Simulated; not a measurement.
## CaH2SO (model structure) sheet: optical absorption

Wanted: the polarisability per area and the absorbance of a CaH2SO (model structure) sheet. The cell was made here by substitution or stacking, whether or not such a phase is known.

Program: an electronic-structure code. Level of theory: DFT, PBE, plane-wave PAW, default files, scalar-relativistic, independent-particle optical response without local fields. Results are calculated unless marked as measured.

### 1. Set-up

The cell holds 5 atoms: 1 Ca, 1 S, 1 O and 2 H. Its edges and angles: a = 3.929 Å, b = 3.929 Å, c = 33.016 Å, α = 90.0°, β = 90.0°, γ = 120.0°. The O of the upper face replaced by S in a single layer of CaH2O2. Vacuum lies along c. The height across the vacuum is the one that the program set for its solve, not the one typed.

### 2. Relaxation

The structure was built or cut out here, so it is relaxed before any spectrum is computed.

This step: DFT, PBE, plane-wave PAW, default files, scalar-relativistic, relaxation.

File input.yaml:

```yaml
crystal:
  lattice:
    - [3.92947, 0.0, 0.0]
    - [-1.964735, 3.40302084, 0.0]
    - [0.0, 0.0, 20.208727]
  atoms:
    - { symbol: Ca, position: [0.66666667, 0.33333333, 0.5] }
    - { symbol: S, position: [0.0, 0.0, 0.56228636] }
    - { symbol: O, position: [0.33333333, 0.66666667, 0.43771364] }
    - { symbol: H, position: [0.0, 0.0, 0.61400983] }
    - { symbol: H, position: [0.33333333, 0.66666667, 0.38599017] }
  periodic: [true, true, false]
kpoints:
  mp_grid: { grid: [8, 8, 1] }
scf:
  occupations: { method: fermi_dirac, width: 0.05 }
hamiltonian:
  xc: pbe
  pseudopotentials: { kind: paw }
output:
  forces: true
  stress: true
relax:
  f_tol: 0.02
  max_steps: 50
  cell: {}
```

Command:

```bash
$ dft run input.yaml --threads 4 --pin off --max-ram 8192MiB --backend cpu --events-out ev --progress --plain --runs-dir out
```

Numbers of over 12 decimals in the logs are rounded to 6 here.

Output:

```text
Warning: crystal.periodic: the lattice vector that does not repeat stood 0.000° off the slab's normal, 20.209 Å along it as the deck builds it. The run solves the slab on a vector along the normal, 33.016 Å long, with every atom where it was (on the deck's vector they left 15.60 Å outside them, and the widest stretch free of ions among them is 1.26 Å). A fractional position that the run reports is one of the run's ce [...]
crystal.periodic: the lattice vector that does not repeat stood 0.000° off the slab's normal, 20.209 Å along it as the deck builds it. The run solves the slab on a vector along the normal, 33.016 Å long, with every atom where it was (on the deck's vector they left 15.60 Å outside them, and the widest stretch free of ions among them is 1.26 Å). A fractional position that the run reports is one of the run's cell, which [...]
Engine: dft, x86_64-unknown-linux-gnu
Pseudopotentials: kind: paw
Pseudopotential: Ca, paw, valence charge 10, recommended cutoff 420 eV (normal), Ca.paw
Pseudopotential: S, paw, valence charge 6, recommended cutoff 420 eV (normal), S.paw
Pseudopotential: O, paw, valence charge 6, recommended cutoff 420 eV (normal), O.paw
Pseudopotential: H, paw, valence charge 1, recommended cutoff 420 eV (normal), H.paw
Functional definition: PBE
  parameter kappa = 0.804
  parameter beta = 0.066725
  exchange = pbe_x(kappa = kappa, mu = beta*pi^2/3)
  correlation = pbe_c(beta = beta)
Crystal: 5 atoms, lattice volume = 441.492 Å³
Basis set: ecut = 420 eV, 8739 PW (Γ), exchange–correlation on 54×54×450 points (8 copies of the dense FFT grid, shifted against one another)
Bands: 17, of which v1, the nominal top of the filled ones, is band 12 counted from 1 (11 counted from 0)
Symmetry: 6 space group operations
Space group: P3m1 (ITA 156), of the structure as read, at distance tolerance 7.6e-5 Å
k-points: 10 of 64 (time reversal used)
Non-local potential: Ca, projectors of the file, l = 0: 3, l = 1: 2, l = 2: 2
Non-local potential: S, projectors of the file, l = 0: 2, l = 1: 2, l = 2: 2
Non-local potential: O, projectors of the file, l = 0: 2, l = 1: 2, l = 2: 1
Non-local potential: H, projectors of the file, l = 0: 2, l = 1: 1
PAW form: soft (Blöchl's): semilocal exchange-correlation on the pseudo side does not see the compensation charge
PAW one-centre angular grid: Ca, 110 points (default); XC on 64 Gauss nodes
PAW one-centre angular grid: S, 110 points (default); XC on 64 Gauss nodes
PAW one-centre angular grid: O, 110 points (default); XC on 64 Gauss nodes
PAW one-centre angular grid: H, 110 points (default); XC on 64 Gauss nodes
Initial density: superposition of atomic densities (neutral atoms: chi_scale 0, normalization atom), corrected by the library's trained network
Initial wavefunctions: pseudopotential atomic-orbital guess
Functional: x = pbe(κ = 0.804, μ = 0.219515), c = pbe(β = 0.066725)
SCF iter   1: F=—  HF=-3319.663614 eV  |F-HF|=—  |Δ(HF+E_count)|=         —  Δρ=1.55e-3  dr2=1.72e-2  ethr=1.77e-3  ⟨swp⟩=14.7  Hψ=1741  notcnv=0
preconditioner: auto → none  [insulator: Δε(μ)=3.862 eV  Ē_g=9.477 eV  σ=0.050 eV  W_gap=1.00  n_scr=16 (ndim 8)  ℏωp=6.6 eV  f_vac=0.800  D(μ)=0.00/eV (n_scr^D=0)  ε∞_Penn≈1.5]
SCF iter   2: F=—  HF=-3319.664406 eV  |F-HF|=—  |Δ(HF+E_count)|=   7.92e-4  Δρ=1.08e-3  dr2=6.92e-3  ethr=7.16e-5  ⟨swp⟩=2.6  Hψ=395  notcnv=0  defer=10
SCF iter   3: F=—  HF=-3319.663906 eV  |F-HF|=—  |Δ(HF+E_count)|=   5.00e-4  Δρ=5.89e-4  dr2=1.95e-3  ethr=2.88e-5  ⟨swp⟩=2.8  Hψ=297  notcnv=0  defer=10
SCF iter   4: F=—  HF=-3319.664698 eV  |F-HF|=—  |Δ(HF+E_count)|=   7.91e-4  Δρ=1.75e-4  dr2=2.63e-4  ethr=8.11e-6  ⟨swp⟩=2.4  Hψ=277  notcnv=0  defer=10
SCF iter   5: F=—  HF=-3319.664767 eV  |F-HF|=—  |Δ(HF+E_count)|=   6.96e-5  Δρ=7.44e-5  dr2=2.98e-5  ethr=1.10e-6  ⟨swp⟩=2.2  Hψ=265  notcnv=0  defer=10
SCF iter   6: F=—  HF=-3319.664655 eV  |F-HF|=—  |Δ(HF+E_count)|=   1.13e-4  Δρ=2.47e-5  dr2=7.15e-6  ethr=1.24e-7  ⟨swp⟩=3.1  Hψ=322  notcnv=0  defer=10
SCF iter   7: F=—  HF=-3319.664657 eV  |F-HF|=—  |Δ(HF+E_count)|=   1.88e-6  Δρ=9.13e-6  dr2=2.81e-7  ethr=2.98e-8  ⟨swp⟩=2.2  Hψ=240  notcnv=0  defer=10
SCF iter   8: F=-3319.664657 eV  HF=-3319.664657 eV  |F-HF|=1.25e-8  |Δ(HF+E_count)|=   8.44e-7  Δρ=2.06e-6  dr2=1.33e-8  ethr=4.17e-10  ⟨swp⟩=5.9  Hψ=663  notcnv=0
SCF 1 converged in 8 iterations: F = -3319.664657 eV  dr2 = 1.33e-8
  greatest PAW one-centre occupation: 0.995 electrons in one spin orbital (limit 2), on the Ca atom at site 0 (counted from 0), in its partial waves of l = 0
relax step   1: F+E_penalty+E_count = -3319.66465745 eV  Δ(F+E_penalty+E_count) = +0.000e0 eV  max|allowed force component| = 1.781e1 eV/Å  Δτ_max = 0.0000 Å  P = +2.498 N/m  Ω = 441.492 Å³  fix = [c, alpha, beta]  reactions: c +0.000 N/m  (8 SCF iters, dr2 threshold 1.00e-7 eV, accepted)
Crystal: 5 atoms, lattice volume = 443.678 Å³
Initial density: handed on by an earlier stage of this run
Initial wavefunctions: those handed on with the density
iter 1 solved again at ethr=1.21e-3 eV; its pass at ethr=3.10e-3 eV (dr2=2.89e-1 eV) is discarded
SCF iter   1: F=—  HF=-3321.791561 eV  |F-HF|=—  |Δ(HF+E_count)|=         —  Δρ=8.62e-3  dr2=2.87e-1  ethr=1.21e-3  ⟨swp⟩=1.1  Hψ=1479  notcnv=0
preconditioner: auto → none  [insulator: Δε(μ)=3.235 eV  Ē_g=9.210 eV  σ=0.050 eV  W_gap=1.00  n_scr=16 (ndim 8)  ℏωp=6.6 eV  f_vac=0.800  D(μ)=0.00/eV (n_scr^D=0)  ε∞_Penn≈1.5]
SCF iter   2: F=—  HF=-3321.714935 eV  |F-HF|=—  |Δ(HF+E_count)|=   7.66e-2  Δρ=3.61e-3  dr2=3.91e-2  ethr=1.19e-3  ⟨swp⟩=3.9  Hψ=572  notcnv=0  defer=9
SCF iter   3: F=—  HF=-3321.712679 eV  |F-HF|=—  |Δ(HF+E_count)|=   2.26e-3  Δρ=1.76e-3  dr2=1.57e-2  ethr=1.63e-4  ⟨swp⟩=4.9  Hψ=559  notcnv=0  defer=7
SCF iter   4: F=—  HF=-3321.710786 eV  |F-HF|=—  |Δ(HF+E_count)|=   1.89e-3  Δρ=6.17e-4  dr2=1.28e-3  ethr=6.54e-5  ⟨swp⟩=3.4  Hψ=347  notcnv=0  defer=8
SCF iter   5: F=—  HF=-3321.711014 eV  |F-HF|=—  |Δ(HF+E_count)|=   2.27e-4  Δρ=2.41e-4  dr2=1.28e-4  ethr=5.32e-6  ⟨swp⟩=2.0  Hψ=246  notcnv=0  defer=8
SCF iter   6: F=—  HF=-3321.711003 eV  |F-HF|=—  |Δ(HF+E_count)|=   1.09e-5  Δρ=1.14e-4  dr2=6.89e-5  ethr=5.34e-7  ⟨swp⟩=3.4  Hψ=317  notcnv=0  defer=8
SCF iter   7: F=—  HF=-3321.710999 eV  |F-HF|=—  |Δ(HF+E_count)|=   3.16e-6  Δρ=1.81e-5  dr2=8.84e-7  ethr=2.87e-7  ⟨swp⟩=2.1  Hψ=235  notcnv=0  defer=8
SCF iter   8: F=-3321.711000 eV  HF=-3321.711000 eV  |F-HF|=7.71e-8  |Δ(HF+E_count)|=   6.48e-7  Δρ=6.00e-6  dr2=1.09e-7  ethr=2.08e-9  ⟨swp⟩=5.3  Hψ=632  notcnv=0
SCF 2 converged in 8 iterations: F = -3321.711000 eV  dr2 = 1.09e-7
[...]
iter 1 solved again at ethr=1.05e-3 eV; its pass at ethr=3.10e-3 eV (dr2=2.52e-1 eV) is discarded
SCF iter   1: F=—  HF=-3322.187141 eV  |F-HF|=—  |Δ(HF+E_count)|=         —  Δρ=9.54e-3  dr2=2.46e-1  ethr=1.05e-3  ⟨swp⟩=1.0  Hψ=1354  notcnv=0
preconditioner: auto → none  [insulator: Δε(μ)=1.757 eV  Ē_g=8.806 eV  σ=0.050 eV  W_gap=1.00  n_scr=16 (ndim 8)  ℏωp=6.6 eV  f_vac=0.790  D(μ)=0.00/eV (n_scr^D=0)  ε∞_Penn≈1.6]
SCF iter   2: F=—  HF=-3322.138046 eV  |F-HF|=—  |Δ(HF+E_count)|=   4.91e-2  Δρ=3.72e-3  dr2=5.60e-2  ethr=1.03e-3  ⟨swp⟩=3.6  Hψ=407  notcnv=0  defer=3
SCF iter   3: F=—  HF=-3322.132902 eV  |F-HF|=—  |Δ(HF+E_count)|=   5.14e-3  Δρ=2.13e-3  dr2=2.67e-2  ethr=2.34e-4  ⟨swp⟩=4.0  Hψ=399  notcnv=0  defer=4
SCF iter   4: F=—  HF=-3322.128291 eV  |F-HF|=—  |Δ(HF+E_count)|=   4.61e-3  Δρ=7.64e-4  dr2=1.27e-3  ethr=1.11e-4  ⟨swp⟩=3.2  Hψ=378  notcnv=0  defer=7
SCF iter   5: F=—  HF=-3322.128482 eV  |F-HF|=—  |Δ(HF+E_count)|=   1.90e-4  Δρ=2.95e-4  dr2=2.21e-4  ethr=5.30e-6  ⟨swp⟩=2.4  Hψ=259  notcnv=0  defer=7
SCF iter   6: F=—  HF=-3322.128540 eV  |F-HF|=—  |Δ(HF+E_count)|=   5.79e-5  Δρ=1.03e-4  dr2=3.02e-5  ethr=9.22e-7  ⟨swp⟩=2.2  Hψ=245  notcnv=0  defer=8
SCF iter   7: F=—  HF=-3322.128543 eV  |F-HF|=—  |Δ(HF+E_count)|=   3.13e-6  Δρ=2.35e-5  dr2=1.20e-6  ethr=1.26e-7  ⟨swp⟩=2.4  Hψ=248  notcnv=0  defer=8
SCF iter   8: F=-3322.128544 eV  HF=-3322.128544 eV  |F-HF|=3.82e-8  |Δ(HF+E_count)|=   1.03e-6  Δρ=4.87e-6  dr2=5.67e-8  ethr=2.08e-9  ⟨swp⟩=5.5  Hψ=638  notcnv=0
SCF 3 converged in 8 iterations: F = -3322.128544 eV  dr2 = 5.67e-8
relax step   3: F+E_penalty+E_count = -3322.12854395 eV  Δ(F+E_penalty+E_count) = -4.175e-1 eV  max|allowed force component| = 1.970e0 eV/Å  Δτ_max = 0.1697 Å  P = -0.246 N/m  Ω = 445.607 Å³  energy of the carried Pulay correction = -1.201e-3 eV  fix = [c, alpha, beta]  reactions: c -0.000 N/m  (8 SCF iters, dr2 threshold 5.00e-7 eV, accepted)
[...]
relax step   4: F+E_penalty+E_count = -3322.17718398 eV  Δ(F+E_penalty+E_count) = -4.864e-2 eV  max|allowed force component| = 4.838e-1 eV/Å  Δτ_max = 0.0794 Å  P = +0.045 N/m  Ω = 451.472 Å³  energy of the carried Pulay correction = -2.894e-3 eV  fix = [c, alpha, beta]  reactions: c +0.000 N/m  (7 SCF iters, dr2 threshold 5.00e-7 eV, accepted)
[...]
relax step   5: F+E_penalty+E_count = -3322.18393702 eV  Δ(F+E_penalty+E_count) = -6.753e-3 eV  max|allowed force component| = 9.846e-2 eV/Å  Δτ_max = 0.0339 Å  P = -0.023 N/m  Ω = 450.810 Å³  energy of the carried Pulay correction = -2.704e-3 eV  fix = [c, alpha, beta]  reactions: c -0.000 N/m  (7 SCF iters, dr2 threshold 5.00e-7 eV, accepted)
[...]
relax step   6: F+E_penalty+E_count = -3322.18454433 eV  Δ(F+E_penalty+E_count) = -6.073e-4 eV  max|allowed force component| = 8.182e-3 eV/Å  Δτ_max = 0.0077 Å  P = -0.035 N/m  Ω = 450.629 Å³  energy of the carried Pulay correction = -2.652e-3 eV  fix = [c, alpha, beta]  reactions: c -0.000 N/m  (6 SCF iters, dr2 threshold 5.00e-7 eV, accepted)
Initial wavefunctions: pseudopotential atomic-orbital guess (no wavefunctions were taken with the density)
iter 1 solved again at ethr=3.99e-6 eV; its pass at ethr=3.10e-3 eV (dr2=9.58e-4 eV) is discarded
SCF iter   1: F=—  HF=-3322.186062 eV  |F-HF|=—  |Δ(HF+E_count)|=         —  Δρ=6.81e-5  dr2=1.98e-6  ethr=3.99e-6  ⟨swp⟩=3.3  Hψ=2106  notcnv=0
eigensolver tolerance schedule: the retry pair's looser diagonalisation over-reported the residual by 482.65 of it (diagonalisation noise at 1.65 of the residual, at the tolerance the schedule requests for it); recorded, not acted on — ethr = c·dr2/N_el stays at c = 1.0e-1
preconditioner: auto → none  [insulator: Δε(μ)=1.912 eV  Ē_g=8.688 eV  σ=0.050 eV  W_gap=1.00  n_scr=16 (ndim 8)  ℏωp=6.5 eV  f_vac=0.796  D(μ)=0.00/eV (n_scr^D=0)  ε∞_Penn≈1.6]
SCF iter   2: F=—  HF=-3322.186833 eV  |F-HF|=—  |Δ(HF+E_count)|=   7.70e-4  Δρ=3.39e-5  dr2=9.01e-7  ethr=8.26e-9  ⟨swp⟩=3.6  Hψ=415  notcnv=0
SCF iter   3: F=—  HF=-3322.187125 eV  |F-HF|=—  |Δ(HF+E_count)|=   2.92e-4  Δρ=1.83e-5  dr2=3.01e-7  ethr=3.76e-9  ⟨swp⟩=2.4  Hψ=252  notcnv=0
SCF iter   4: F=—  HF=-3322.187284 eV  |F-HF|=—  |Δ(HF+E_count)|=   1.59e-4  Δρ=1.95e-6  dr2=5.97e-9  ethr=1.25e-9  ⟨swp⟩=2.5  Hψ=288  notcnv=0
SCF iter   5: F=—  HF=-3322.187288 eV  |F-HF|=—  |Δ(HF+E_count)|=   4.06e-6  Δρ=6.73e-7  dr2=9.44e-10  ethr=2.49e-11  ⟨swp⟩=3.5  Hψ=334  notcnv=0
SCF iter   6: F=—  HF=-3322.187288 eV  |F-HF|=—  |Δ(HF+E_count)|=   7.55e-7  Δρ=2.52e-7  dr2=5.96e-10  ethr=3.93e-12  ⟨swp⟩=2.2  Hψ=232  notcnv=0  defer=1
SCF iter   7: F=—  HF=-3322.187288 eV  |F-HF|=—  |Δ(HF+E_count)|=   1.04e-7  Δρ=7.18e-8  dr2=2.60e-11  ethr=2.48e-12  ⟨swp⟩=2.2  Hψ=221  notcnv=0  defer=1
SCF iter   8: F=-3322.187288 eV  HF=-3322.187288 eV  |F-HF|=7.77e-9  |Δ(HF+E_count)|=   4.97e-9  Δρ=1.86e-8  dr2=8.29e-13  ethr=1.00e-12  ⟨swp⟩=7.0  Hψ=804  notcnv=0
SCF 7 converged in 8 iterations: F = -3322.187288 eV  dr2 = 8.29e-13
relax step   7: F+E_penalty+E_count = -3322.18728847 eV  Δ(F+E_penalty+E_count) = -2.744e-3 eV  max|allowed force component| = 8.687e-3 eV/Å  Δτ_max = 0.0000 Å  P = -0.011 N/m  Ω = 450.629 Å³  fix = [c, alpha, beta]  reactions: c -0.000 N/m  stress off target by 1.06e-2 N/m on what of the cell is left free  SCF on the basis re-selected at this cell (its energy is not comparable with the rows above)  (8 SCF iters)
basis re-selected at this cell: Δ(F+E_penalty+E_count) = -2.744e-3 eV, ΔP = +0.024 N/m vs the last step (what re-selecting the basis moved, of the pressure what is left beyond the Pulay correction that the steps carried, after the strain that the cell walked since its last selection, with what the two solves' SCF thresholds leave and, on support functions, any second-order correction that the steps lacked; it is no m [...]
SCF converged after 8 iterations
Free energy (F): -3322.187288 eV
Harris-Foulkes:  -3322.187288 eV  (|F-HF|=7.77e-9)
Internal energy: -3322.187288 eV  (E = F + TS)
E sigma→0 (E₀):  -3322.187288 eV
Fermi energy:    -3.075771 eV
--- Per-component energies (eV) ---
  E_band       = -392.405249
  E_kinetic    = 588.319762
  E_local      = -27555.743164  (includes V_loc(G=0)·N_el)
  E_nonlocal   = 143.020564
  E_hartree    = 13457.668302
  E_xc         = -326.837979
  E_vxc        = -376.727367  (∫ρ·V_xc dr)
  E_paw        = -1617.939622  (= ΣΔE_a)
  E_vpaw       = -106.611653  (= ΣTr[D̂ρ^β])
  E_aug_tail   = -0.000034  (compensation charges beyond the density's cutoff)
  E_ewald      = 11989.324880
  E_smearing   = -0.000000  (= −TS)
  E_closure    = -0.000000  (closes the sum)
  Σ components = -3322.187288   (vs F -3322.187288, Δ=0.00e0)
--- Forces (eV/Å), atoms counted from 1 ---
  atom   1  Ca     0.00000000     0.00000000     0.00711849
  atom   2  S      0.00000000    -0.00000000    -0.00242814
  atom   3  O      0.00000000    -0.00000000    -0.00868684
  atom   4  H      0.00000000    -0.00000000    -0.00282501
  atom   5  H     -0.00000000    -0.00000000     0.00682235
  max |Σ_I F_I| component: 8.45e-7 eV/Å
--- 2D stress c σ (N/m, compression-positive) ---
       -0.010630       0.000000      -0.000000
        0.000000      -0.010630      -0.000000
       -0.000000      -0.000000      -0.000000
  P = ½ c Tr σ = -0.0106 N/m
--- Relaxed structure (6 steps of the walk, 6 accepted, 1 SCFs on fresh bases) ---
  F+E_penalty+E_count = -3322.18728847 eV   max|allowed force component| = 8.687e-3 eV/Å   (the final SCF, on the basis selected at the relaxed cell)
  cell:  # Å, volume = 450.6290 Å³
    - [3.969924, 0.0, 0]
    - [-1.984962, 3.438055, 0]
    - [0, 0, 33.015974]
  atoms:
    - { symbol: Ca, position: [0.666667, 0.333333, 0.297643] }
    - { symbol: S, position: [-2.2204460513182665e-17, 8.881784194933297e-17, 0.343789] }
    - { symbol: O, position: [0.333333, 0.666667, 0.266859] }
    - { symbol: H, position: [-2.2204460513182634e-17, 8.881784194933303e-17, 0.384473] }
    - { symbol: H, position: [0.333333, 0.666667, 0.237459] }
```

The job ended after 7.3 s (4 threads of AMD EPYC 9R45, shared host; peak memory 0.65 GiB; 25 s of CPU time).

With the open boundary the program solves in a cell lengthened to 33.0 Å along the normal; volumes below are of that cell.

Step by step:

| step | energy less that of the first step (eV) | largest force component (eV/Å) | volume (Å³) |
| --- | --- | --- | --- |
| 1 | 0.0000 | 17.8103 | 441.49 |
| 2 | -2.0463 | 6.1911 | 443.68 |
| 3 | -2.4639 | 1.9696 | 445.61 |
| 4 | -2.5125 | 0.4838 | 451.47 |
| 5 | -2.5193 | 0.0985 | 450.81 |
| 6 | -2.5199 | 0.0082 | 450.63 |
| 7* | -2.5226 | 0.0087 | 450.63 |

Relaxation steps marked * repeat the geometry before them on a plane-wave basis chosen anew for their cell, so energy and pressure can jump there.

Forces are held to the 6 operations that the run works with; a distortion that breaks them can't arise in this run.

| cell as run | before | after | change |
| --- | --- | --- | --- |
| a (Å) | 3.929 | 3.970 | +1.0 % |
| b (Å) | 3.929 | 3.970 | +1.0 % |

The atoms that moved most (Å, along periodic axes as changes of fractional coordinates times the final cell, across vacuum about the mean position):

| atom | dx | dy | dz | length |
| --- | --- | --- | --- | --- |
| H4 | 0.000 | 0.000 | 0.285 | 0.285 |
| Ca1 | 0.000 | 0.000 | -0.277 | 0.277 |
| H5 | 0.000 | 0.000 | 0.040 | 0.040 |
| O3 | 0.000 | 0.000 | -0.035 | 0.035 |
| S2 | 0.000 | 0.000 | -0.013 | 0.013 |

The relaxed structure:

```cif
data_structure
_symmetry_space_group_name_H-M 'P 1'
_symmetry_Int_Tables_number 1
_cell_length_a 3.9699
_cell_length_b 3.9699
_cell_length_c 33.0160
_cell_angle_alpha 90.000
_cell_angle_beta 90.000
_cell_angle_gamma 120.000
_cell_volume 450.63
loop_
_atom_site_label
_atom_site_type_symbol
_atom_site_fract_x
_atom_site_fract_y
_atom_site_fract_z
_atom_site_occupancy
Ca1 Ca 0.66667 0.33333 0.29764 1
S2 S 0.00000 0.00000 0.34379 1
O3 O 0.33333 0.66667 0.26686 1
H4 H 0.00000 0.00000 0.38447 1
H5 H 0.33333 0.66667 0.23746 1
```

The relaxation ends with a largest force component of 0.0087 eV/Å.

(Continued in part 2 of 2.)

[Logs are printed without paths, hosts, clocks, repeated set-up lines and the standing remarks that a program may print on its own settings, such as how far it seeks lower states.]

[Hosts, paths, dates, database ids (printed as entryN), source tags and the programs' standing remarks are cut or masked in the printed files.]
